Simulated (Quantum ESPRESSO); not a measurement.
# ZnSe (Stilleite) under biaxial strain, [001] free, part 2 of 3

How do the gap, the valleys and the masses of ZnSe (Stilleite) change in a film strained to its substrate, grown along [001]? The cell was relaxed beforehand at this level; its volume lies 3.3 % over that of the starting entry.

Quantum ESPRESSO 7.5; DFT PBE, scalar-relativistic, plane waves, PseudoDojo norm-conserving pseudopotentials, table sr-pbe-0.4.1-standard.

So far, gap (eV): step 4 (band edges, strain +0 %) 1.16; step 6 (strain -0.005) 1.16; step 8 (strain 0.005) 1.12.

**10. Band edges, strain -1 %**

Input file bands.in:

```
&control
  verbosity = 'high'
   calculation = 'bands'
   prefix = 'x'
   outdir = './tmp'
   pseudo_dir = './pseudo'
/
&system
  nbnd = 26
   ibrav = 0
   nat = 2
   ntyp = 2
   ecutwfc = 86.0
   occupations = 'smearing'
   smearing = 'gaussian'
   degauss = 0.001
/
&electrons
  diago_full_acc = .true.
  diago_thr_init = 1.0d-9
   conv_thr = 1.0d-10
   mixing_beta = 0.7
   electron_maxstep = 100
/
ATOMIC_SPECIES
 Zn     65.3800  Zn.upf
 Se     78.9710  Se.upf
CELL_PARAMETERS angstrom
     0.000000000    2.836035672    2.896809381
     2.836035672    0.000000000    2.896809381
     2.836035672    2.836035672    0.000000000
ATOMIC_POSITIONS crystal
 Zn     0.000000000   0.000000000   0.000000000
 Se     0.750000000   0.750000000   0.750000000
K_POINTS crystal
 106
   0.000000000  0.000000000  0.000000000 1
   0.000000000  0.003610953  0.003610953 1
   0.003610953  0.000000000  0.003610953 1
   0.003688332  0.003688332  0.000000000 1
   0.002553329  0.002553329  0.005106658 1
  -0.002553329  0.002553329  0.000000000 1
   0.002608045  0.005161374  0.002553329 1
  -0.002608045 -0.000054716  0.002553329 1
      [... 98 more points cut here ...]
```

The run is started by

```bash
> OMP_NUM_THREADS=1 mpirun -n 4 pw.x -nk 4 -in bands.in > bands.out
```

What it wrote:

```text
[banner, memory and clock lines left out]
Program PWSCF v.7.5

     Atomic positions and unit cell read from directory:
     ./tmp/x.save/

     Message from routine setup:
     using ibrav=0 with symmetry is DISCOURAGED, use correct ibrav instead

     G-vector sticks info

     bravais-lattice index     =            0
     lattice parameter (alat)  =       7.6609  a.u.
     unit-cell volume          =     314.4632 (a.u.)^3
     number of atoms/cell      =            2
     number of atomic types    =            2
     number of electrons       =        36.00
[...]
k = 0.0052 0.0000-0.0000 (  4265 PWs)   bands (ev):

[...]
19.6570  20.7369

          k = 0.0000 0.0052-0.0000 (  4265 PWs)   bands (ev):

[...]
19.6570  20.7369

          k = 0.0000-0.0000 0.0052 (  4265 PWs)   bands (ev):

[...]
19.6602  20.7404

     [... levels at further points cut ...]
          k = 0.0112-0.0112-0.0112 (  4261 PWs)   bands (ev):

[...]
-38.8237  -5.0781   1.5636   1.5717   1.5718   1.9125   1.9176   7.9565
     8.0321   8.0533   9.2583  13.8458  13.8546  13.8638  17.8985  19.2447
    19.6328  20.7585

     XML data file, pseudopotentials, collected wavefunctions
```

It took 22 s on 4 MPI ranks of Arm Neoverse V2, shared host; peak memory 0.17 GiB.

Principal masses from central differences at 0.008 and 0.03 1/Å; none where several bands meet, where no mass tensor could be fitted or where the gap at the point is too small for a parabola; 0.04 and 0.08 1/Å away from Γ, extrapolated to zero step, since the plane-wave count jumps with k. Band extrema:

```tsv
band	point	k1	k2	k3	valleys in the zone	degeneracy	E - E_VBM (eV)	direct gap there (eV)	m1 (m_e)	m2 (m_e)	m3 (m_e)	DOS mass of one valley (m_e)	conductivity mass (m_e)	non-parabolicity (1/eV)
conduction	Γ	0	0	0	1	1	1.166	1.166	0.0906	0.0906	0.0928	0.0913	0.0913	0.86
valence	Γ	0	0	0	1	2	0	1.166	-	-	-	-	-	-
```

The gap is 1.166 eV, +7 meV against the first member of the series.

**11. Cell, strain +1 %**

The cell differs from the one that the last finished run ended in (c 4.011 → 4.092 Å, α 60.4 → 59.7°, β 60.4 → 59.7°, γ 59.3 → 60.7°; other edges change by under 0.2 %).

Input file scf.in:

```
&control
   calculation = 'scf'
   prefix = 'x'
   outdir = './tmp'
   pseudo_dir = './pseudo'
   tprnfor = .true.
   tstress = .true.
/
&system
   ibrav = 0
   nat = 2
   ntyp = 2
   ecutwfc = 86.0
   occupations = 'smearing'
   smearing = 'gaussian'
   degauss = 0.001
/
&electrons
   conv_thr = 1.0d-10
   mixing_beta = 0.7
   electron_maxstep = 100
/
ATOMIC_SPECIES
 Zn     65.3800  Zn.upf
 Se     78.9710  Se.upf
CELL_PARAMETERS angstrom
     0.000000000    2.893329322    2.833472312
     2.893329322    0.000000000    2.833472312
     2.893329322    2.893329322    0.000000000
ATOMIC_POSITIONS crystal
 Zn     0.000000000   0.000000000   0.000000000
 Se     0.750000000   0.750000000   0.750000000
K_POINTS automatic
 6 6 6 0 0 0
```

The run is started by

```bash
> OMP_NUM_THREADS=1 mpirun -n 4 pw.x -nk 4 -in scf.in > scf.out
```

What it wrote:

```text
[banner, memory and clock lines left out]
Program PWSCF v.7.5

     Message from routine setup:
     using ibrav=0 with symmetry is DISCOURAGED, use correct ibrav instead

     G-vector sticks info

     bravais-lattice index     =            0
     lattice parameter (alat)  =       7.6528  a.u.
     unit-cell volume          =     320.1410 (a.u.)^3
     number of atoms/cell      =            2
     number of atomic types    =            2
[...]
atom    2 type  2   force =     0.00000000    0.00000000    0.00000000

     Total force =     0.000000     Total SCF correction =     0.000000

     Computing stress (Cartesian axis) and pressure

          total   stress  (Ry/bohr**3)                   (kbar)     P=       -4.96
[...]
0.00000000  -0.00005062  -0.00000000            0.00       -7.45       -0.00
  -0.00000000  -0.00000000   0.00000012           -0.00       -0.00        0.02

     XML data file, charge density, pseudopotentials, collected wavefunctions
[key lines of the parts left out:]
!    total energy              =    -660.66017026 Ry
the Fermi energy is     8.2064 ev
convergence has been achieved in   9 iterations
```

Elapsed: 13 s, on 4 MPI ranks; peak memory 0.17 GiB.

With a free strain of -1.09 %, built into this cell, the stress on the free axis is gone.

**12. Band edges, strain +1 %**

Input file bands.in:

```
&control
  verbosity = 'high'
   calculation = 'bands'
   prefix = 'x'
   outdir = './tmp'
   pseudo_dir = './pseudo'
/
&system
  nbnd = 26
   ibrav = 0
   nat = 2
   ntyp = 2
   ecutwfc = 86.0
   occupations = 'smearing'
   smearing = 'gaussian'
   degauss = 0.001
/
&electrons
  diago_full_acc = .true.
  diago_thr_init = 1.0d-9
   conv_thr = 1.0d-10
   mixing_beta = 0.7
   electron_maxstep = 100
/
ATOMIC_SPECIES
 Zn     65.3800  Zn.upf
 Se     78.9710  Se.upf
CELL_PARAMETERS angstrom
     0.000000000    2.893329322    2.833472312
     2.893329322    0.000000000    2.833472312
     2.893329322    2.893329322    0.000000000
ATOMIC_POSITIONS crystal
 Zn     0.000000000   0.000000000   0.000000000
 Se     0.750000000   0.750000000   0.750000000
K_POINTS crystal
 106
   0.000000000  0.000000000  0.000000000 1
   0.000000000  0.003683901  0.003683901 1
   0.003683901  0.000000000  0.003683901 1
   0.003607689  0.003607689  0.000000000 1
   0.002604912  0.002604912  0.005209823 1
  -0.002604912  0.002604912  0.000000000 1
   0.002551021  0.005155933  0.002604912 1
  -0.002551021  0.000053890  0.002604912 1
      [... 98 more points cut here ...]
```

The run is started by

```bash
> OMP_NUM_THREADS=1 mpirun -n 4 pw.x -nk 4 -in bands.in > bands.out
```

What it wrote:

```text
[banner, memory and clock lines left out]
Program PWSCF v.7.5

     Atomic positions and unit cell read from directory:
     ./tmp/x.save/

     Message from routine setup:
     using ibrav=0 with symmetry is DISCOURAGED, use correct ibrav instead

     G-vector sticks info

     bravais-lattice index     =            0
     lattice parameter (alat)  =       7.6528  a.u.
     unit-cell volume          =     320.1410 (a.u.)^3
     number of atoms/cell      =            2
     number of atomic types    =            2
     number of electrons       =        36.00
[...]
k = 0.0052 0.0000-0.0000 (  4339 PWs)   bands (ev):

[...]
19.3345  20.5887

          k = 0.0000 0.0052-0.0000 (  4339 PWs)   bands (ev):

[...]
19.3345  20.5887

          k =-0.0000 0.0000 0.0052 (  4347 PWs)   bands (ev):

[...]
19.3328  20.5887

     [... levels at further points cut ...]
          k = 0.0112-0.0112-0.0112 (  4341 PWs)   bands (ev):

[...]
-39.0512  -5.2336   1.3588   1.3589   1.3662   1.6892   1.6937   7.7088
     7.7386   7.8006   8.9256  13.5830  13.5981  13.5997  17.5653  18.9610
    19.3082  20.5947

     XML data file, pseudopotentials, collected wavefunctions
```

Run time: 21 s. Hardware: 4 MPI ranks; peak memory 0.17 GiB.

Principal masses from central differences at 0.008 and 0.03 1/Å; none where several bands meet, where no mass tensor could be fitted or where the gap at the point is too small for a parabola; 0.04 and 0.08 1/Å away from Γ, extrapolated to zero step, since the plane-wave count jumps with k; none for the valence maximum, since another band lies close below it and the curvature changes within a few kT or between the two step lengths. Band extrema:

```tsv
band	point	k1	k2	k3	valleys in the zone	degeneracy	E - E_VBM (eV)	direct gap there (eV)	m1 (m_e)	m2 (m_e)	m3 (m_e)	DOS mass of one valley (m_e)	conductivity mass (m_e)	non-parabolicity (1/eV)
conduction	Γ	0	0	0	1	1	1.075	1.075	0.0864	0.0885	0.0885	0.0878	0.0878	0.9
valence	Γ	0	0	0	1	1	0	1.075	-	-	-	-	-	-
```

The gap is 1.075 eV, -84 meV against the first member of the series.

**13. Cell, strain -1.5 %**

The cell differs from the one that the last finished run ended in (c 4.092 → 3.991 Å, α 59.7 → 60.5°, β 59.7 → 60.5°, γ 60.7 → 58.9°; other edges change by under 0.2 %).

scf.in: that of step 11 with these lines changed.

```diff
@@ -26,5 +26,5 @@
 CELL_PARAMETERS angstrom
-     0.000000000    2.893329322    2.833472312
-     2.893329322    0.000000000    2.833472312
-     2.893329322    2.893329322    0.000000000
+     0.000000000    2.821712260    2.912753991
+     2.821712260    0.000000000    2.912753991
+     2.821712260    2.821712260    0.000000000
 ATOMIC_POSITIONS crystal
```

The run is started by

```bash
> OMP_NUM_THREADS=1 mpirun -n 4 pw.x -nk 4 -in scf.in > scf.out
```

What it wrote:

```text
[banner, memory and clock lines left out]
Program PWSCF v.7.5

     Message from routine setup:
     using ibrav=0 with symmetry is DISCOURAGED, use correct ibrav instead

     G-vector sticks info

     bravais-lattice index     =            0
     lattice parameter (alat)  =       7.6636  a.u.
     unit-cell volume          =     313.0083 (a.u.)^3
     number of atoms/cell      =            2
     number of atomic types    =            2
[...]
atom    2 type  2   force =     0.00000000    0.00000000    0.00000000

     Total force =     0.000000     Total SCF correction =     0.000000

     Computing stress (Cartesian axis) and pressure

          total   stress  (Ry/bohr**3)                   (kbar)     P=        8.18
[...]
0.00000000   0.00008348   0.00000000            0.00       12.28        0.00
   0.00000000  -0.00000000  -0.00000009            0.00       -0.00       -0.01

     XML data file, charge density, pseudopotentials, collected wavefunctions
[key lines of the parts left out:]
!    total energy              =    -660.65993610 Ry
the Fermi energy is     8.7011 ev
convergence has been achieved in   9 iterations
```

Elapsed: 12 s, on 4 MPI ranks; peak memory 0.17 GiB; 48 s of CPU time.

With a free strain of +1.68 %, built into this cell, the stress on the free axis is gone.

**14. Band edges, strain -1.5 %**

Input file bands.in:

```
&control
  verbosity = 'high'
   calculation = 'bands'
   prefix = 'x'
   outdir = './tmp'
   pseudo_dir = './pseudo'
/
&system
  nbnd = 26
   ibrav = 0
   nat = 2
   ntyp = 2
   ecutwfc = 86.0
   occupations = 'smearing'
   smearing = 'gaussian'
   degauss = 0.001
/
&electrons
  diago_full_acc = .true.
  diago_thr_init = 1.0d-9
   conv_thr = 1.0d-10
   mixing_beta = 0.7
   electron_maxstep = 100
/
ATOMIC_SPECIES
 Zn     65.3800  Zn.upf
 Se     78.9710  Se.upf
CELL_PARAMETERS angstrom
     0.000000000    2.821712260    2.912753991
     2.821712260    0.000000000    2.912753991
     2.821712260    2.821712260    0.000000000
ATOMIC_POSITIONS crystal
 Zn     0.000000000   0.000000000   0.000000000
 Se     0.750000000   0.750000000   0.750000000
K_POINTS crystal
 106
   0.000000000  0.000000000  0.000000000 1
   0.000000000  0.003592716  0.003592716 1
   0.003592716  0.000000000  0.003592716 1
   0.003708634  0.003708634  0.000000000 1
   0.002540434  0.002540434  0.005080867 1
  -0.002540434  0.002540434  0.000000000 1
   0.002622400  0.005162834  0.002540434 1
  -0.002622400 -0.000081966  0.002540434 1
      [... 98 more points cut here ...]
```

The run is started by

```bash
> OMP_NUM_THREADS=1 mpirun -n 4 pw.x -nk 4 -in bands.in > bands.out
```

What it wrote:

```text
[banner, memory and clock lines left out]
Program PWSCF v.7.5

     Atomic positions and unit cell read from directory:
     ./tmp/x.save/

     Message from routine setup:
     using ibrav=0 with symmetry is DISCOURAGED, use correct ibrav instead

     G-vector sticks info

     bravais-lattice index     =            0
     lattice parameter (alat)  =       7.6636  a.u.
     unit-cell volume          =     313.0083 (a.u.)^3
     number of atoms/cell      =            2
     number of atomic types    =            2
     number of electrons       =        36.00
[...]
k = 0.0052 0.0000 0.0000 (  4225 PWs)   bands (ev):

[...]
19.8332  20.6672

          k = 0.0000 0.0052 0.0000 (  4225 PWs)   bands (ev):

[...]
19.8332  20.6672

          k = 0.0000-0.0000 0.0052 (  4229 PWs)   bands (ev):

[...]
19.8366  20.6712

     [... levels at further points cut ...]
          k = 0.0112-0.0112-0.0112 (  4232 PWs)   bands (ev):

[...]
-38.7616  -5.0365   1.6153   1.6277   1.6278   1.9691   1.9770   7.9987
     8.1134   8.1363   9.3428  13.9152  13.9250  13.9394  17.9839  19.2171
    19.8083  20.6916

     XML data file, pseudopotentials, collected wavefunctions
```

Elapsed: 22 s, on 4 MPI ranks; peak memory 0.17 GiB; 88 s of CPU time.

Principal masses from central differences at 0.008 and 0.03 1/Å; none where several bands meet, where no mass tensor could be fitted or where the gap at the point is too small for a parabola; 0.04 and 0.08 1/Å away from Γ, extrapolated to zero step, since the plane-wave count jumps with k. Band extrema:

```tsv
band	point	k1	k2	k3	valleys in the zone	degeneracy	E - E_VBM (eV)	direct gap there (eV)	m1 (m_e)	m2 (m_e)	m3 (m_e)	DOS mass of one valley (m_e)	conductivity mass (m_e)	non-parabolicity (1/eV)
conduction	Γ	0	0	0	1	1	1.168	1.168	0.091	0.091	0.0942	0.092	0.092	0.85
valence	Γ	0	0	0	1	2	0	1.168	-	-	-	-	-	-
```

The gap is 1.168 eV, +9 meV against the first member of the series.

**15. Cell, strain +1.5 %**

The cell differs from the one that the last finished run ended in (c 3.991 → 4.112 Å, α 60.5 → 59.5°, β 60.5 → 59.5°, γ 58.9 → 61.0°; other edges change by under 0.2 %).

scf.in: that of step 13 with these lines changed.

```diff
@@ -26,5 +26,5 @@
 CELL_PARAMETERS angstrom
-     0.000000000    2.821712260    2.912753991
-     2.821712260    0.000000000    2.912753991
-     2.821712260    2.821712260    0.000000000
+     0.000000000    2.907652734    2.817663508
+     2.907652734    0.000000000    2.817663508
+     2.907652734    2.907652734    0.000000000
 ATOMIC_POSITIONS crystal
```

The run is started by

```bash
> OMP_NUM_THREADS=1 mpirun -n 4 pw.x -nk 4 -in scf.in > scf.out
```

What it wrote:

```text
[banner, memory and clock lines left out]
Program PWSCF v.7.5

     Message from routine setup:
     using ibrav=0 with symmetry is DISCOURAGED, use correct ibrav instead

     G-vector sticks info

     bravais-lattice index     =            0
     lattice parameter (alat)  =       7.6513  a.u.
     unit-cell volume          =     321.5147 (a.u.)^3
     number of atoms/cell      =            2
     number of atomic types    =            2
[...]
atom    2 type  2   force =     0.00000000    0.00000000    0.00000000

     Total force =     0.000000     Total SCF correction =     0.000000

     Computing stress (Cartesian axis) and pressure

          total   stress  (Ry/bohr**3)                   (kbar)     P=       -7.33
[...]
-0.00000000  -0.00007478   0.00000000           -0.00      -11.00        0.00
   0.00000000   0.00000000   0.00000016            0.00        0.00        0.02

     XML data file, charge density, pseudopotentials, collected wavefunctions
[key lines of the parts left out:]
!    total energy              =    -660.65997159 Ry
the Fermi energy is     8.1119 ev
convergence has been achieved in   9 iterations
```

Wall time 13 s (4 MPI ranks); peak memory 0.17 GiB; 53 s of CPU time.

With a free strain of -1.64 %, built into this cell, the stress on the free axis is gone.

**16. Band edges, strain +1.5 %**

Input file bands.in:

```
&control
  verbosity = 'high'
   calculation = 'bands'
   prefix = 'x'
   outdir = './tmp'
   pseudo_dir = './pseudo'
/
&system
  nbnd = 26
   ibrav = 0
   nat = 2
   ntyp = 2
   ecutwfc = 86.0
   occupations = 'smearing'
   smearing = 'gaussian'
   degauss = 0.001
/
&electrons
  diago_full_acc = .true.
  diago_thr_init = 1.0d-9
   conv_thr = 1.0d-10
   mixing_beta = 0.7
   electron_maxstep = 100
/
ATOMIC_SPECIES
 Zn     65.3800  Zn.upf
 Se     78.9710  Se.upf
CELL_PARAMETERS angstrom
     0.000000000    2.907652734    2.817663508
     2.907652734    0.000000000    2.817663508
     2.907652734    2.907652734    0.000000000
ATOMIC_POSITIONS crystal
 Zn     0.000000000   0.000000000   0.000000000
 Se     0.750000000   0.750000000   0.750000000
K_POINTS crystal
 106
   0.000000000  0.000000000  0.000000000 1
   0.000000000  0.003702138  0.003702138 1
   0.003702138  0.000000000  0.003702138 1
   0.003587561  0.003587561  0.000000000 1
   0.002617807  0.002617807  0.005235614 1
  -0.002617807  0.002617807  0.000000000 1
   0.002536788  0.005154596  0.002617807 1
  -0.002536788  0.000081019  0.002617807 1
      [... 98 more points cut here ...]
```

The run is started by

```bash
> OMP_NUM_THREADS=1 mpirun -n 4 pw.x -nk 4 -in bands.in > bands.out
```

What it wrote:

```text
[banner, memory and clock lines left out]
Program PWSCF v.7.5

     Atomic positions and unit cell read from directory:
     ./tmp/x.save/

     Message from routine setup:
     using ibrav=0 with symmetry is DISCOURAGED, use correct ibrav instead

     G-vector sticks info

     bravais-lattice index     =            0
     lattice parameter (alat)  =       7.6513  a.u.
     unit-cell volume          =     321.5147 (a.u.)^3
     number of atoms/cell      =            2
     number of atomic types    =            2
     number of electrons       =        36.00
[...]
k = 0.0052 0.0000-0.0000 (  4355 PWs)   bands (ev):

[...]
19.3344  20.4412

          k = 0.0000 0.0052-0.0000 (  4355 PWs)   bands (ev):

[...]
19.3344  20.4412

          k = 0.0000-0.0000 0.0052 (  4355 PWs)   bands (ev):

[...]
19.3335  20.4412

     [... levels at further points cut ...]
          k = 0.0112-0.0112-0.0112 (  4355 PWs)   bands (ev):

[...]
-39.1028  -5.2695   1.3085   1.3086   1.3194   1.6346   1.6412   7.6355
     7.6644   7.7586   8.8444  13.5203  13.5420  13.5431  17.4859  18.8005
    19.3065  20.4531

     XML data file, pseudopotentials, collected wavefunctions
```

Run time: 23 s. Hardware: 4 MPI ranks; peak memory 0.17 GiB; 91 s of CPU time.

Principal masses from central differences at 0.008 and 0.03 1/Å; none where several bands meet, where no mass tensor could be fitted or where the gap at the point is too small for a parabola; 0.04 and 0.08 1/Å away from Γ, extrapolated to zero step, since the plane-wave count jumps with k; none for the valence maximum, since another band lies close below it and the curvature changes within a few kT or between the two step lengths. Band extrema:

```tsv
band	point	k1	k2	k3	valleys in the zone	degeneracy	E - E_VBM (eV)	direct gap there (eV)	m1 (m_e)	m2 (m_e)	m3 (m_e)	DOS mass of one valley (m_e)	conductivity mass (m_e)	non-parabolicity (1/eV)
conduction	Γ	0	0	0	1	1	1.035	1.035	0.0846	0.0878	0.0878	0.0867	0.0867	0.92
valence	Γ	0	0	0	1	1	0	1.035	-	-	-	-	-	-
```

The gap is 1.035 eV, -125 meV against the first member of the series.

**17. Cell, strain -2 %**

The cell differs from the one that the last finished run ended in (c 4.112 → 3.970 Å, α 59.5 → 60.7°, β 59.5 → 60.7°, γ 61.0 → 58.6°; other edges change by under 0.2 %).

scf.in: that of step 15 with these lines changed.

```diff
@@ -26,5 +26,5 @@
 CELL_PARAMETERS angstrom
-     0.000000000    2.907652734    2.817663508
-     2.907652734    0.000000000    2.817663508
-     2.907652734    2.907652734    0.000000000
+     0.000000000    2.807388847    2.928698602
+     2.807388847    0.000000000    2.928698602
+     2.807388847    2.807388847    0.000000000
 ATOMIC_POSITIONS crystal
```

The run is started by

```bash
> OMP_NUM_THREADS=1 mpirun -n 4 pw.x -nk 4 -in scf.in > scf.out
```

What it wrote:

```text
[banner, memory and clock lines left out]
Program PWSCF v.7.5

     Message from routine setup:
     using ibrav=0 with symmetry is DISCOURAGED, use correct ibrav instead

     G-vector sticks info

     bravais-lattice index     =            0
     lattice parameter (alat)  =       7.6665  a.u.
     unit-cell volume          =     311.5347 (a.u.)^3
     number of atoms/cell      =            2
     number of atomic types    =            2
[...]
atom    2 type  2   force =    -0.00000000    0.00000000   -0.00000000

     Total force =     0.000000     Total SCF correction =     0.000000

     Computing stress (Cartesian axis) and pressure

          total   stress  (Ry/bohr**3)                   (kbar)     P=       11.07
[...]
-0.00000000   0.00011294  -0.00000000           -0.00       16.61       -0.00
  -0.00000000  -0.00000000  -0.00000003           -0.00       -0.00       -0.00

     XML data file, charge density, pseudopotentials, collected wavefunctions
[key lines of the parts left out:]
!    total energy              =    -660.65962350 Ry
the Fermi energy is     8.8042 ev
convergence has been achieved in   9 iterations
```

Wall time 13 s (4 MPI ranks); peak memory 0.17 GiB; 52 s of CPU time.

With a free strain of +2.23 %, built into this cell, the stress on the free axis is gone.

(Part 2 of 3 ends here.)

[Launcher and loader lines and one remark on files are left out of these logs.]

[Logs are printed without paths, hosts, clocks, repeated set-up lines and the standing remarks that a program may print on its own settings, such as how far it seeks lower states.]

[Hosts, paths, dates, database ids (printed as entryN), source tags and the programs' standing remarks are cut or masked in the printed files.]
